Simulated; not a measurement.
# The hydrogen on a lattice site H_F in CsHgF3 (Pm-3m) at charge −1, part 2 of 2

Wanted: the geometry of H_F at charge −1 in CsHgF3 (Pm-3m), and the states that it brings. We take a cell of 40 host atoms with 1 F taken out and 1 H put in.

Plane-wave PAW DFT, PBEsol; relaxation and single points of a defect supercell at fixed charge in a uniform background.

So far. Step 3 (Single point): Under PBEsol at the first k-point of a 2×2×2 shifted mesh, the highest filled state is spin up, spread over 23 of 40 atoms, and the lowest empty one, 0.08 eV above it, is spin down, spread over 23 of 40 atoms.

### 3. Single point (continued)

Electrostatic potential energy in the bc plane at fractional x = 0.250, through the centre, with atoms of Hg and F and H within 0.45 Å of it. With pseudopotentials it is smooth inside the atoms' cores, unlike the true potential.

Ten even steps from '_' (-38 eV) to '@' (12 eV), each cell a mean:
```
@@@@@@@@@@++....**@@@@@@@@@@@@@@@@@@--____++@@@@@@@@
@@@@@@@@@@@@####@@@@@@@@@@@@@@@@@@@@%%++++@@@@@@@@@@
@@@@@@@@@@@@%%%%@@@@@@@@@@@@@@@@@@@@%%%%%%@@@@@@@@@@
@@@@@@@@%%++====**%%@@@@@@@@@@@@@@%%++====**%%@@@@@@
--++%%%%++..____::##@@%%==--**@@%%++..____::##@@%%==
__..##%%--________++%%**____::%%%%--________++%%**..
__--%%%%==______..**%%##..__--%%%%==______..**%%##::
**%%@@@@##--....==%%@@@@##**%%@@@@##--....==%%@@@@%%
@@@@@@@@@@%%####%%@@@@@@@@@@@@@@@@@@%%####%%@@@@@@@@
@@@@@@@@@@@@@@@@@@@@@@@@@@@@@@@@@@@@@@%%%%@@@@@@@@@@
@@@@@@@@@@%%====%%@@@@@@@@@@@@@@@@@@**::::##@@@@@@@@
@@@@@@@@@@==____==@@@@@@@@@@@@@@@@@@--____==@@@@@@@@
@@@@@@@@@@==____==@@@@@@@@@@@@@@@@@@++..::**@@@@@@@@
@@@@@@@@@@%%++++%%@@@@@@@@@@@@@@@@@@@@%%%%@@@@@@@@@@
@@@@@@@@@@%%%%%%@@@@@@@@@@@@@@@@@@@@%%%%@@@@@@@@@@@@
@@@@@@@@##++====##%%@@@@@@@@@@@@%%**====**%%@@@@@@@@
**@@@@%%==______--##@@@@@@%%##%%**..____..**%%##==--
--%%@@##::______..**%%@@@@==..++==________==%%==____
==@@@@%%--______..##@@@@@@**==##++________==%%**....
@@@@@@%%**::..::++%%@@@@@@@@@@@@##==....--##@@@@##**
@@@@@@@@%%##**##%%@@@@@@@@@@@@@@@@%%####%%@@@@@@@@@@
@@@@@@@@@@@@%%%%@@@@@@@@@@@@@@@@@@@@@@@@@@@@@@@@@@@@
@@@@@@@@@@**::::**@@@@@@@@@@@@@@@@@@##==++%%@@@@@@@@
@@@@@@@@@@--____--@@@@@@@@@@@@@@@@@@--____++@@@@@@@@
```
Columns run along b (9.1 Å; values clipped at the 3rd and 97th percentile), rows up along c (9.1 Å). Atoms in or near the plane, at fractional coordinates: Hg at (0.24, 0.25), F at (0.26, 0.01), F at (0.96, 0.25), Hg at (0.25, 0.75), F at (0.26, 0.49), F at (0.01, 0.75), Hg at (0.72, 0.25), F at (0.75, 0.99), H at (0.54, 0.25), Hg at (0.75, 0.75), F at (0.75, 0.51), F at (0.50, 0.75).

### 4. A variation

A result that moves with a numerical setting isn't converged in it, so settings are changed against the first run's last step.

qm1_M1.try0/input.yaml

```yaml
crystal:
  lattice:
    - [9.1429157, 0.0, 0.0]
    - [0.0, 9.1429157, 0.0]
    - [0.0, 0.0, 9.1429157]
  atoms:
    - { symbol: Cs, position: [0.00051572, -0.00368522, 0.00101425] }
    - { symbol: Hg, position: [0.24974522, 0.24484435, 0.24993631] }
    - { symbol: F, position: [0.00623098, 0.25740717, 0.24949397] }
    - { symbol: F, position: [0.25014917, 0.25846735, 0.00648106] }
[... 4 atom lines left out ...]
    - { symbol: F, position: [0.24922566, 0.25789154, 0.49341948] }
[... 2 atom lines left out ...]
    - { symbol: Hg, position: [0.24963313, 0.72178577, 0.25001119] }
    - { symbol: F, position: [-0.00830406, 0.75562758, 0.25358896] }
    - { symbol: F, position: [0.24605521, 0.75379639, -0.00815854] }
    - { symbol: H, position: [0.24900254, 0.54155291, 0.2502716] }
[... 3 atom lines left out ...]
    - { symbol: F, position: [0.25329587, 0.75484685, 0.50803724] }
[... 3 atom lines left out ...]
    - { symbol: F, position: [0.49317201, 0.25897082, 0.25042059] }
[... 9 atom lines left out ...]
    - { symbol: F, position: [0.50788993, 0.75303303, 0.24635157] }
[... 2 atom lines left out ...]
    - { symbol: Cs, position: [0.50843431, 0.50195638, 0.5091548] }
[... 3 atom lines left out ...]
    - { symbol: F, position: [0.74923123, 0.49975512, 0.75013408] }
  host:
    repeats: [2, 2, 2]
    atoms:
      - { symbol: Cs, position: [0.0, 0.0, 0.0] }
      - { symbol: Hg, position: [0.5, 0.5, 0.5] }
      - { symbol: F, position: [0.0, 0.5, 0.5] }
      - { symbol: F, position: [0.5, 0.5, 0.0] }
      - { symbol: F, position: [0.5, 0.0, 0.5] }
total_charge: -1
basis:
  ecutwfc: 420
  xc_grid: 1
hamiltonian:
  xc: pbesol
kpoints:
  mp_grid: { grid: [1, 1, 1] }
magnetization:
  spin_polarized: true
  initial_magnetization: 1
  spin_locking: { lock_magnetization: hard }
scf:
  occupations: { method: fixed }
  n_extra_bands: 8
  max_iter: 60
output:
  forces: true
  eigenvalues: true
  charged_corrections:
    epsilon: 3.33
    static_epsilon: 15.26
    defect_position: [0.25, 0.5, 0.25]
```

On the command line:

```console
$ dft run input.yaml --threads 4 --pin off --max-ram 6594MiB --backend cpu --events-out ev --progress --plain --runs-dir out
```

Run time: 12 s. Hardware: 4 threads of Arm Neoverse V2, shared host; peak memory 1.2 GiB.

The change under test: basis.xc_grid = 1 (was 2) and scf.n_extra_bands = 8. Keys that steer the run, such as step limits, occupations and the start, can differ too, as the input shows.

The energy moves by -0.001 eV against the sound run on this structure.

### 5. One more run at this charge

qm1_M1.try2/input.yaml, as its differences from qm1_M1.try0/input.yaml of step 4:

```diff
@@ -37,4 +37,4 @@
 basis:
-  ecutwfc: 420
-  xc_grid: 1
+  ecutwfc: "200 eV"
+  xc_grid: 2
 hamiltonian:
@@ -49,3 +49,3 @@
   occupations: { method: fixed }
-  n_extra_bands: 8
+  convergence: { dr2_threshold: 1.0e-09 }
   max_iter: 60
```

Wall time 6.5 s (4 threads); peak memory 0.66 GiB.

The run converged with other settings, drawn as a test and not checked for convergence; the results below rest on the first set.

What was changed: scf.convergence.dr2_threshold = 1e-09 and basis.ecutwfc = "200 eV" (was 420).

From the caveats of place-levels on the PBEsol run of this state at a 2×2×2 shifted mesh, each cut to its opening words:

- charge −1 (1 μB): how wide its charge is, is not read beside other atoms or cores, and a band state would take no correction
- charge −1 (1 μB): a band-filling correction moves a carrier to the host's band edge, which changes its energy by -1.168 eV
- charge −1 (1 μB): the host's ions (past the first shell or, of a walk that freed a part, those that it held) aren't shown at rest: they stand up to 0.378 Å off their sites, 1.07 [...]

### 6. Results

* charge: −1
* total moment: 1.00 μB, locked in the input
* energy gained in the first finished relaxation of this state as set up: 0.82 eV, from the randomly displaced start
* largest displacement from the ideal sites: 0.40 Å
* neighbours of H15: Hg 1.65, Hg 2.71, F 3.06, F 3.06, F 3.06, F 3.06 Å
* move of H15 off its site: 0.37 Å
* highest filled state at the first k-point: spin up, spread over 23 of 40 atoms
* lowest empty state at the first k-point: 0.08 eV above it, spin down, spread over 23 of 40 atoms

In words: At charge −1 the cell relaxes by 0.82 eV from its start (a figure that depends in part on that start) in its first finished relaxation; after the last one (PBEsol) atoms stand up to 0.40 Å from the ideal sites; at the first k-point the highest filled state is spread over 23 of 40 atoms and the lowest empty one lies 0.08 eV above it. place-levels (PBEsol) holds charge −1 at 1 μB, and puts (0/−1) at 0.61 eV (with band filling) above the valence top, with a gap of 0.53 eV. The energy fell by 0.825 eV from the randomly displaced start; against the sites as typed, F5 ends farthest off, by 0.40 Å, once the mean shift is taken out. Under PBEsol at a 2×2×2 shifted mesh, the place-levels run that reads this state adds a band-filling term of -1.17 eV, which it does where it finds carriers beyond a band edge of the host. Under PBEsol the spin or a carrier reads as spread out; as far as it is, those hyperfine couplings shrink as the cell grows and aren't those of a centre alone. Keep in mind: PBEsol makes the gap too small and tends to spread out bound carriers; spin–orbit coupling, which can matter with heavy atoms, is left out; force components of up to 0.32 eV/Å remain in a run at the final settings.

[Logs are printed without paths, hosts, clocks, repeated set-up lines and the standing remarks that a program may print on its own settings, such as how far it seeks lower states.]

[Hosts, paths, dates, database ids (printed as entryN), source tags and the programs' standing remarks are cut or masked in the printed files.]

[A defect's name tells the site on which it was built; relaxed atoms can leave that site.]

[For some hosts the program warned that the k-mesh of the response run may be too coarse for force constants and the static dielectric constant; such warnings are not shown here.]
